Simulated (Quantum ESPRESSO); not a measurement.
# The (100) face of bcc K (6-atom slab): surface electronic structure, part 7 of 7

How far below the vacuum do the levels of the (100) face of bcc K (6-atom slab) lie, and where along the normal do they sit?

Quantum ESPRESSO 7.5; DFT, PBEsol, plane waves, ultrasoft GBRV pseudopotentials, scalar-relativistic.

So far, work function, upper face (eV): step 5 (planar potential and vacuum level) 2.26; step 9 (other settings: planar potential: mixing_beta = 0.2 and …) 2.26.

## (10) Projected DOS and spectra: mixing_beta = 0.2 and mixing_mode = "plain"

Level of this step: DFT, PBEsol, plane waves, ultrasoft GBRV pseudopotentials, scalar-relativistic; changed: mixing_beta = 0.2, mixing_mode = "plain" (Quantum ESPRESSO).

projwfc.x splits the states by atom and shell, which the spectra need, since each shell has its own cross section.

The input, projwfc.in:

```
&projwfc
  prefix = 'pes'
  outdir = './tmp'
  filpdos = 'pes'
  ngauss = 0
  degauss = 0.01102
  DeltaE = 0.05
  Emin = -29.71
  Emax = 12.29
/
```

On the command line:

```
> OMP_NUM_THREADS=1 mpirun -n 4 projwfc.x -in projwfc.in > projwfc.out
```

Log:

```text
[banner, memory and clock lines left out]
Program PROJWFC v.7.5 starts

          URL

     ./tmp/pes.save/

     IMPORTANT: XC functional enforced from input :
     Exchange-correlation= PBESOL
                           (   1   4  10   8   0   0   0)
     Any further DFT definition will be discarded
     Please, verify this is what you really want

     negative rho (up, down):  2.014E-07 0.000E+00

     Gaussian broadening (read from input): ngauss,degauss=   0    0.011020

     Calling projwave ....
     one sub-group per band group will be used

     linear algebra parallelized on   4 procs

  Problem Sizes
  natomwfc =           48
  nx       =           24
  nbnd     =           50
  nkstot   =           15
  npwx     =         5190
  nkb      =          108

     Atomic states used for projection
     (read from pseudopotential files):

     state #   1: atom   1 (K  ), wfc  1 (l=0 m= 1)
     state #   2: atom   1 (K  ), wfc  2 (l=1 m= 1)
     state #   3: atom   1 (K  ), wfc  2 (l=1 m= 2)
     state #   4: atom   1 (K  ), wfc  2 (l=1 m= 3)
     state #   5: atom   1 (K  ), wfc  3 (l=0 m= 1)
     state #   6: atom   1 (K  ), wfc  4 (l=1 m= 1)
     state #   7: atom   1 (K  ), wfc  4 (l=1 m= 2)
     state #   8: atom   1 (K  ), wfc  4 (l=1 m= 3)
     state #   9: atom   2 (K  ), wfc  1 (l=0 m= 1)
     state #  10: atom   2 (K  ), wfc  2 (l=1 m= 1)
     state #  11: atom   2 (K  ), wfc  2 (l=1 m= 2)
     state #  12: atom   2 (K  ), wfc  2 (l=1 m= 3)
     state #  13: atom   2 (K  ), wfc  3 (l=0 m= 1)
     state #  14: atom   2 (K  ), wfc  4 (l=1 m= 1)
     state #  15: atom   2 (K  ), wfc  4 (l=1 m= 2)
     state #  16: atom   2 (K  ), wfc  4 (l=1 m= 3)
[...]
state #  41: atom   6 (K  ), wfc  1 (l=0 m= 1)
     state #  42: atom   6 (K  ), wfc  2 (l=1 m= 1)
     state #  43: atom   6 (K  ), wfc  2 (l=1 m= 2)
     state #  44: atom   6 (K  ), wfc  2 (l=1 m= 3)
     state #  45: atom   6 (K  ), wfc  3 (l=0 m= 1)
     state #  46: atom   6 (K  ), wfc  4 (l=1 m= 1)
     state #  47: atom   6 (K  ), wfc  4 (l=1 m= 2)
     state #  48: atom   6 (K  ), wfc  4 (l=1 m= 3)

 k =   0.0000000000  0.0000000000  0.0000000000
==== e(   1) =   -32.04563 eV ====
     psi = 0.484*[#   1]+0.484*[#  41]+0.011*[#  14]+0.011*[#  38]+0.003*[#  13]
          +0.003*[#  37]
    |psi|^2 = 1.000
==== e(   2) =   -32.04562 eV ====
     psi = 0.484*[#   1]+0.484*[#  41]+0.012*[#  14]+0.012*[#  38]+0.003*[#  13]
          +0.003*[#  37]
    |psi|^2 = 1.000
==== e(   3) =   -31.72961 eV ====
     psi = 0.472*[#  17]+0.472*[#  25]+0.012*[#  14]+0.012*[#  38]+0.008*[#  22]
          +0.008*[#  30]+0.004*[#  13]+0.004*[#  37]+0.003*[#   9]+0.003*[#  33]

    |psi|^2 = 1.000
==== e(   4) =   -31.72527 eV ====
     psi = 0.472*[#  17]+0.472*[#  25]+0.011*[#  22]+0.011*[#  30]+0.008*[#  21]
          +0.008*[#  29]+0.006*[#  14]+0.006*[#  38]+0.002*[#   9]+0.002*[#  33]
          +0.001*[#  13]+0.001*[#  37]
    |psi|^2 = 1.000
==== e(   5) =   -31.69711 eV ====
     psi = 0.475*[#   9]+0.475*[#  33]+0.007*[#   6]+0.007*[#  22]+0.007*[#  30]
          +0.007*[#  46]+0.004*[#  21]+0.004*[#  29]+0.003*[#   5]+0.003*[#  45]
          +0.002*[#  17]+0.002*[#  25]+0.002*[#  13]+0.002*[#  37]
    |psi|^2 = 1.000
==== e(   6) =   -31.69710 eV ====
     psi = 0.471*[#   9]+0.471*[#  33]+0.011*[#  22]+0.011*[#  30]+0.007*[#   6]
          +0.007*[#  46]+0.003*[#  17]+0.003*[#  25]+0.003*[#   5]+0.003*[#  45]
          +0.002*[#  13]+0.002*[#  37]+0.002*[#  21]+0.002*[#  29]
    |psi|^2 = 1.000
==== e(   7) =   -15.59006 eV ====
     psi = 0.497*[#   2]+0.497*[#  42]
    |psi|^2 = 1.000
==== e(   8) =   -15.58973 eV ====
     psi = 0.497*[#   2]+0.497*[#  42]
    |psi|^2 = 1.000
==== e(   9) =   -15.56280 eV ====
     psi = 0.247*[#   3]+0.247*[#   4]+0.247*[#  43]+0.247*[#  44]+0.002*[#   7]
          +0.002*[#   8]+0.002*[#  47]+0.002*[#  48]
    |psi|^2 = 1.000
==== e(  10) =   -15.56280 eV ====
     psi = 0.247*[#   3]+0.247*[#   4]+0.247*[#  43]+0.247*[#  44]+0.002*[#   7]
          +0.002*[#   8]+0.002*[#  47]+0.002*[#  48]
    |psi|^2 = 1.000
==== e(  11) =   -15.56276 eV ====
     psi = 0.247*[#   3]+0.247*[#   4]+0.247*[#  43]+0.247*[#  44]+0.002*[#   7]
          +0.002*[#   8]+0.002*[#  47]+0.002*[#  48]
    |psi|^2 = 1.000
==== e(  12) =   -15.56276 eV ====
     psi = 0.247*[#   3]+0.247*[#   4]+0.247*[#  43]+0.247*[#  44]+0.002*[#   7]
          +0.002*[#   8]+0.002*[#  47]+0.002*[#  48]
    |psi|^2 = 1.000
==== e(  13) =   -15.28119 eV ====
     psi = 0.471*[#  18]+0.471*[#  26]+0.027*[#  10]+0.027*[#  34]
    |psi|^2 = 1.000
==== e(  14) =   -15.27655 eV ====
     psi = 0.231*[#  19]+0.231*[#  20]+0.231*[#  27]+0.231*[#  28]+0.018*[#  11]
          +0.018*[#  12]+0.018*[#  35]+0.018*[#  36]
    |psi|^2 = 1.000
==== e(  15) =   -15.27655 eV ====
     psi = 0.231*[#  19]+0.231*[#  20]+0.231*[#  27]+0.231*[#  28]+0.018*[#  11]
          +0.018*[#  12]+0.018*[#  35]+0.018*[#  36]
    |psi|^2 = 1.000
==== e(  16) =   -15.26281 eV ====
     psi = 0.342*[#  18]+0.342*[#  26]+0.152*[#  10]+0.152*[#  34]+0.002*[#  14]
          +0.002*[#  21]+0.002*[#  29]+0.002*[#  38]+0.001*[#  13]+0.001*[#  37]

    |psi|^2 = 1.000
[...]
psi = 0.192*[#  19]+0.192*[#  20]+0.192*[#  27]+0.192*[#  28]+0.055*[#  11]
          +0.055*[#  12]+0.055*[#  35]+0.055*[#  36]+0.003*[#  23]+0.003*[#  24]
          +0.003*[#  31]+0.003*[#  32]
[...]
psi = 0.192*[#  19]+0.192*[#  20]+0.192*[#  27]+0.192*[#  28]+0.055*[#  11]
          +0.055*[#  12]+0.055*[#  35]+0.055*[#  36]+0.003*[#  23]+0.003*[#  24]
          +0.003*[#  31]+0.003*[#  32]
[...]
psi = 0.468*[#  10]+0.468*[#  34]+0.026*[#  18]+0.026*[#  26]+0.003*[#  21]
          +0.003*[#  29]+0.002*[#   5]+0.002*[#  45]
[...]
+0.004*[#  30]+0.002*[#   5]+0.002*[#  45]+0.001*[#   6]+0.001*[#  14]
          +0.001*[#  38]+0.001*[#  46]
[...]
+0.017*[#  20]+0.017*[#  27]+0.017*[#  28]+0.003*[#  15]+0.003*[#  16]
          +0.003*[#  39]+0.003*[#  40]
[...]
+0.017*[#  20]+0.017*[#  27]+0.017*[#  28]+0.003*[#  15]+0.003*[#  16]
          +0.003*[#  39]+0.003*[#  40]
[...]
+0.053*[#  20]+0.053*[#  27]+0.053*[#  28]+0.003*[#  15]+0.003*[#  16]
          +0.003*[#  39]+0.003*[#  40]+0.003*[#  23]+0.003*[#  24]+0.003*[#  31]
          +0.003*[#  32]
[...]
+0.053*[#  20]+0.053*[#  27]+0.053*[#  28]+0.003*[#  15]+0.003*[#  16]
          +0.003*[#  39]+0.003*[#  40]+0.003*[#  23]+0.003*[#  24]+0.003*[#  31]
          +0.003*[#  32]
[...]
+0.001*[#  16]+0.001*[#  39]+0.001*[#  40]
[...]
+0.001*[#  13]+0.001*[#  37]
[...]
+0.002*[#  13]+0.002*[#  17]+0.002*[#  25]+0.002*[#  37]
[...]
+0.002*[#   5]+0.002*[#  45]+0.002*[#  21]+0.002*[#  29]
[...]
psi = 0.496*[#   2]+0.496*[#  42]
[...]
psi = 0.496*[#   2]+0.496*[#  42]
[...]
psi = 0.248*[#   3]+0.248*[#   4]+0.248*[#  43]+0.248*[#  44]
[...]
psi = 0.248*[#   3]+0.248*[#   4]+0.248*[#  43]+0.248*[#  44]
[...]
+0.002*[#   8]+0.002*[#  47]+0.002*[#  48]
[...]
+0.002*[#   8]+0.002*[#  47]+0.002*[#  48]
[...]
+0.008*[#  35]+0.008*[#  36]
[...]
+0.008*[#  35]+0.008*[#  36]+0.001*[#  14]+0.001*[#  38]
[...]
+0.017*[#  12]+0.017*[#  35]+0.017*[#  36]
[...]
+0.026*[#  35]+0.026*[#  36]+0.002*[#  21]+0.002*[#  29]
[...]
+0.001*[#  32]
[...]
+0.014*[#  27]+0.014*[#  28]+0.002*[#  21]+0.002*[#  29]
[...]
+0.002*[#  30]+0.001*[#   6]+0.001*[#  46]
[...]
+0.002*[#  32]
[...]
+0.002*[#  37]
[...]
+0.002*[#  39]+0.002*[#  40]+0.002*[#  22]+0.002*[#  30]
[...]
+0.003*[#  15]+0.003*[#  16]+0.003*[#  39]+0.003*[#  40]
[...]
+0.002*[#  22]+0.002*[#  30]+0.001*[#  13]+0.001*[#  37]
[...]
+0.001*[#  23]+0.001*[#  24]+0.001*[#  31]+0.001*[#  32]
[...]
+0.002*[#  41]
[...]
psi = 0.035*[#   7]+0.035*[#   8]+0.035*[#  47]+0.035*[#  48]
[...]
k =   0.0000000000  0.2500000000  0.0000000000
[...]
+0.001*[#  33]
[...]
psi = 0.496*[#   2]+0.496*[#  42]
[...]
psi = 0.496*[#   2]+0.496*[#  42]
[...]
+0.002*[#  38]
[...]
+0.002*[#  38]
[...]
+0.001*[#  46]
[...]
+0.001*[#  46]
[...]
+0.011*[#  27]+0.011*[#  28]+0.005*[#  22]+0.005*[#  30]
[...]
+0.005*[#  32]+0.002*[#   1]+0.002*[#  41]+0.001*[#  17]
[...]
+0.002*[#  22]+0.002*[#  30]+0.001*[#  10]+0.001*[#  34]
[...]
+0.002*[#   7]+0.002*[#   8]+0.002*[#  47]+0.002*[#  48]
[...]
k =   0.0000000000  0.3750000000  0.0000000000
[...]
k =   0.0000000000 -0.5000000000  0.0000000000
[...]
k =   0.1250000000  0.1250000000  0.0000000000
[...]
psi = 0.496*[#   2]+0.496*[#  42]
[...]
psi = 0.496*[#   2]+0.496*[#  42]
[...]
psi = 0.248*[#   3]+0.248*[#   4]+0.248*[#  43]+0.248*[#  44]
[...]
psi = 0.248*[#   3]+0.248*[#   4]+0.248*[#  43]+0.248*[#  44]
[...]
k =   0.1250000000  0.2500000000  0.0000000000
[...]
psi = 0.496*[#   2]+0.496*[#  42]
[...]
psi = 0.496*[#   2]+0.496*[#  42]
[...]
[... cut ...]
[...]
+0.005*[#   6]+0.005*[#  46]+0.001*[#   5]+0.001*[#  45]
[...]
k =   0.2500000000  0.2500000000  0.0000000000
[...]
+0.002*[#  39]+0.002*[#  40]+0.002*[#  22]+0.002*[#  30]
[...]
psi = 0.496*[#   2]+0.496*[#  42]
[...]
psi = 0.496*[#   2]+0.496*[#  42]
[...]
psi = 0.248*[#   3]+0.248*[#   4]+0.248*[#  43]+0.248*[#  44]
[...]
psi = 0.249*[#   3]+0.249*[#   4]+0.249*[#  43]+0.249*[#  44]
[...]
+0.001*[#  30]
[...]
+0.001*[#  37]
[...]
+0.024*[#  35]+0.024*[#  36]+0.001*[#  21]+0.001*[#  29]
[...]
+0.071*[#  12]+0.071*[#  35]+0.071*[#  36]
[...]
+0.003*[#  18]+0.003*[#  26]+0.001*[#   6]+0.001*[#  46]
[...]
+0.001*[#  32]
[...]
+0.022*[#  20]+0.022*[#  27]+0.022*[#  28]
[...]
+0.001*[#  14]+0.001*[#  38]
[...]
+0.001*[#  24]+0.001*[#  31]+0.001*[#  32]
[...]
+0.002*[#  31]+0.002*[#  32]
[...]
+0.004*[#  33]
[...]
+0.005*[#  33]+0.003*[#   1]+0.003*[#  41]
[...]
+0.002*[#  41]+0.002*[#  10]+0.002*[#  34]
[...]
+0.001*[#  18]+0.001*[#  26]+0.001*[#  34]
[...]
+0.001*[#  26]
[...]
+0.001*[#  28]
[...]
+0.005*[#   5]+0.005*[#  45]+0.005*[#  22]+0.005*[#  30]
[...]
+0.026*[#  31]+0.026*[#  32]
[...]
+0.006*[#  23]+0.006*[#  24]+0.006*[#  31]+0.006*[#  32]
[...]
+0.039*[#  39]+0.039*[#  40]
[...]
+0.002*[#  40]+0.001*[#   1]+0.001*[#  41]
[...]
+0.010*[#  39]+0.010*[#  40]
[...]
+0.010*[#  21]+0.010*[#  29]
[...]
+0.002*[#  25]+0.002*[#  33]+0.001*[#   1]+0.001*[#  41]
[...]
psi = 0.082*[#   7]+0.082*[#   8]+0.082*[#  47]+0.082*[#  48]+0.067*[#  15]
[...]
+0.011*[#  31]+0.011*[#  32]
    |psi|^2 = 0.643
==== e(  41) =     3.16269 eV ====
     psi = 0.090*[#  22]+0.090*[#  30]+0.045*[#   6]+0.045*[#  46]+0.027*[#  15]
[...]
+0.001*[#  26]
    |psi|^2 = 0.462
==== e(  42) =     3.21604 eV ====
     psi = 0.034*[#  21]+0.034*[#  29]+0.029*[#  15]+0.029*[#  16]+0.029*[#  39]
[...]
+0.001*[#  45]
    |psi|^2 = 0.391
==== e(  43) =     3.41491 eV ====
     psi = 0.060*[#  13]+0.060*[#  37]+0.041*[#  21]+0.041*[#  29]+0.029*[#   5]
[...]
+0.001*[#   7]+0.001*[#   8]+0.001*[#  47]+0.001*[#  48]
    |psi|^2 = 0.377
==== e(  44) =     3.49868 eV ====
     psi = 0.041*[#   6]+0.041*[#  46]+0.039*[#  14]+0.039*[#  38]+0.037*[#  22]
          +0.037*[#  30]+0.003*[#  21]+0.003*[#  29]+0.003*[#   5]+0.003*[#  23]
          +0.003*[#  24]+0.003*[#  31]+0.003*[#  32]+0.003*[#  45]+0.002*[#   7]
          +0.002*[#   8]+0.002*[#  47]+0.002*[#  48]
    |psi|^2 = 0.270
==== e(  45) =     3.55009 eV ====
     psi = 0.037*[#   7]+0.037*[#   8]+0.037*[#  47]+0.037*[#  48]+0.027*[#  23]
          +0.027*[#  24]+0.027*[#  31]+0.027*[#  32]+0.026*[#  15]+0.026*[#  16]
          +0.026*[#  39]+0.026*[#  40]
    |psi|^2 = 0.363
==== e(  46) =     3.82192 eV ====
     psi = 0.008*[#   7]+0.008*[#   8]+0.008*[#  47]+0.008*[#  48]
    |psi|^2 = 0.037
==== e(  47) =     4.17411 eV ====
     psi = 0.046*[#   7]+0.046*[#   8]+0.046*[#  47]+0.046*[#  48]+0.036*[#  13]
          +0.036*[#  37]+0.032*[#  14]+0.032*[#  38]+0.031*[#   6]+0.031*[#  46]
          +0.020*[#   5]+0.020*[#  45]+0.003*[#   9]+0.003*[#  15]+0.003*[#  16]
          +0.003*[#  33]+0.003*[#  39]+0.003*[#  40]+0.002*[#  22]+0.002*[#  30]

    |psi|^2 = 0.450
==== e(  48) =     4.24539 eV ====
     psi = 0.049*[#   7]+0.049*[#   8]+0.049*[#  47]+0.049*[#  48]+0.041*[#   5]
          +0.041*[#  45]+0.023*[#  13]+0.023*[#  37]+0.021*[#  14]+0.021*[#  38]
          +0.020*[#   6]+0.020*[#  46]+0.008*[#  21]+0.008*[#  29]+0.006*[#  15]
          +0.006*[#  16]+0.006*[#  39]+0.006*[#  40]+0.002*[#   9]+0.002*[
```

The job ended after 1.8 s (4 MPI ranks of Intel Xeon 6975P-C (Granite Rapids), shared host; 6.4 s of CPU time).

This step gave:

```yaml
share_of_occupied_states_in_no_projected_shell: 0.0014 of the occupied states in the window
```

The DOS has structure finer than the step of the table below, so its rows give means over 1 eV, whole bins alone (the curve runs from -17.9 to 3.73 eV). Peaks (eV: height): total -15.6: 82.8, 3.2: 17.6; K 4p 1.0: 7.15, 1.6: 7.47, 2.2: 7.24, 2.7: 5.95; K 4s -0.9: 1.71, -0.3: 2.00, 0.4: 2.16, 2.2: 1.70; K 3p -15.6: 81.8.

Table of DOS by E, zero at the Fermi level; means over each step; values in states/eV/cell:

```
E (eV)  total    K 4p    K 4s  K 3p
   -17      0       0       0     0
   -16   26.8   0.231  0.0292  26.5
   -15   9.22  0.0969  0.0115  9.11
   -14      0       0       0     0
   -13      0       0       0     0
   -12      0       0       0     0
   -11      0       0       0     0
   -10      0       0       0     0
    -9      0       0       0     0
    -8      0       0       0     0
    -7      0       0       0     0
    -6      0       0       0     0
    -5      0       0       0     0
    -4      0       0       0     0
    -3      0       0  1.5e-5     0
    -2  0.858   0.229   0.628     0
    -1   2.92    1.45    1.45     0
     0   5.14    3.16    1.84     0
     1   7.69    5.70    1.29     0
     2   10.5    6.14    1.35     0
     3   13.7    4.67    1.33     0
```

Simulated valence spectra by photon energy, shown to 13 eV, since a deeper line would dwarf them at some energies; the 100 % can be that line's tail at the edge; this run's widths, added to any smearing of the DOS itself: Gaussian 0.2 eV, Lorentzian 0.2 eV plus 0.03 an eV of depth. Intensity against binding energy, zero at the Fermi level; values in % of the maximum within 13 eV:

```csv
binding energy (eV),21.2 eV,100 eV,600 eV,1486.7 eV,9251.7 eV
-1.0,2.26,3.20,3.14,3.46,3.83
-0.5,5.66,4.28,4.20,5.00,7.25
0.0,51.9,17.3,16.6,23.6,51.0
0.5,93.9,28.1,27.9,41.4,95.6
1.0,80.7,24.1,24.5,37.3,89.4
1.5,58.5,17.8,18.9,29.3,71.7
2.0,28.3,10.3,11.2,16.8,39.1
2.5,5.06,5.35,5.41,6.34,8.75
3.0,1.93,4.96,4.91,5.24,4.93
3.5,1.10,5.14,5.07,5.24,4.15
4.0,0.730,5.48,5.39,5.49,3.96
4.5,0.523,5.91,5.81,5.88,4.01
5.0,0.394,6.43,6.32,6.37,4.19
5.5,0.308,7.05,6.92,6.95,4.47
6.0,0.248,7.77,7.63,7.65,4.84
6.5,0.204,8.62,8.47,8.48,5.30
7.0,0.171,9.63,9.46,9.47,5.87
7.5,0.146,10.8,10.6,10.6,6.56
8.0,0.125,12.3,12.1,12.1,7.40
8.5,0.109,14.0,13.8,13.8,8.44
9.0,0.0958,16.2,16.0,15.9,9.72
9.5,0.0848,18.9,18.6,18.6,11.3
10.0,0.0756,22.4,22.1,22.1,13.4
10.5,0.0679,26.9,26.6,26.5,16.1
11.0,0.0612,32.9,32.6,32.5,19.7
11.5,-,41.3,40.9,40.9,24.8
12.0,-,53.2,52.9,52.8,32.0
12.5,-,71.3,71.0,71.0,43.0
```

Spectra as before, but with a recipe of its own (widths, and in some runs the light), which changes peak heights and what is resolved: Gaussian 0.2 eV, Lorentzian 0.2 eV plus 0.03 times the binding energy, unpolarised light, analyser at 54.7°, emission 30° from the normal, Fermi edge at 20 K; some photon energies differ too.

The two runs compared:

| quantity | this run | base run | difference |
| --- | --- | --- | --- |
| DOS at the Fermi level (states/eV/cell) | 4.6348 | 4.6347 | 1.0e-4 |

## (11) Summary of results

```
work function          : 2.26 eV
states held at the top : 2.66 eV at M (38 % on each face)
```

What this shows: The Fermi level of the (100) face of bcc K (6-atom slab) lies 2.26 eV below the vacuum. 1 level of weight over 0.3 between −3.0 and 3.0 eV at the labelled points keeps to the outer layers (over 36 % in the top region, under 6 % in the middle), as surface states do (in so thin a slab a quantum-well level with a node in the middle can look the same); it lies at 2.66 eV (M), an empty state that only inverse or two-photon photoemission would see. At 21.2 eV the valence spectrum has its highest listed peak within 10.8 eV at 0.3 eV (K 4s). At 1486.7 eV the valence spectrum has its highest listed peaks within 13 eV at 0.3 eV (K 4s) and 0.8 eV (K 4s), and the deeper K 3p line at 15.6 eV is higher still (without the spin–orbit splitting that a measurement shows). The shell named is the one with most of the intensity, cross sections included, not always the one with most states there. Small or evenly spaced maxima in the DOS and spectra can be ripples of the k-mesh or the slab's few quantum-well levels. The slab's own atoms span 13.1 Å, so bulk bands appear as a few quantum-well levels, and states of the two faces can mix.

[Logs are printed without paths, hosts, clocks, repeated set-up lines and the standing remarks that a program may print on its own settings, such as how far it seeks lower states.]

[Hosts, paths, dates, database ids (printed as entryN), source tags and the programs' standing remarks are cut or masked in the printed files.]

[Maps of the electrostatic potential energy from the unnamed code leave out the sawtooth potential of an applied field or a dipole correction, so their vacuum need not be flat; work functions include it.]
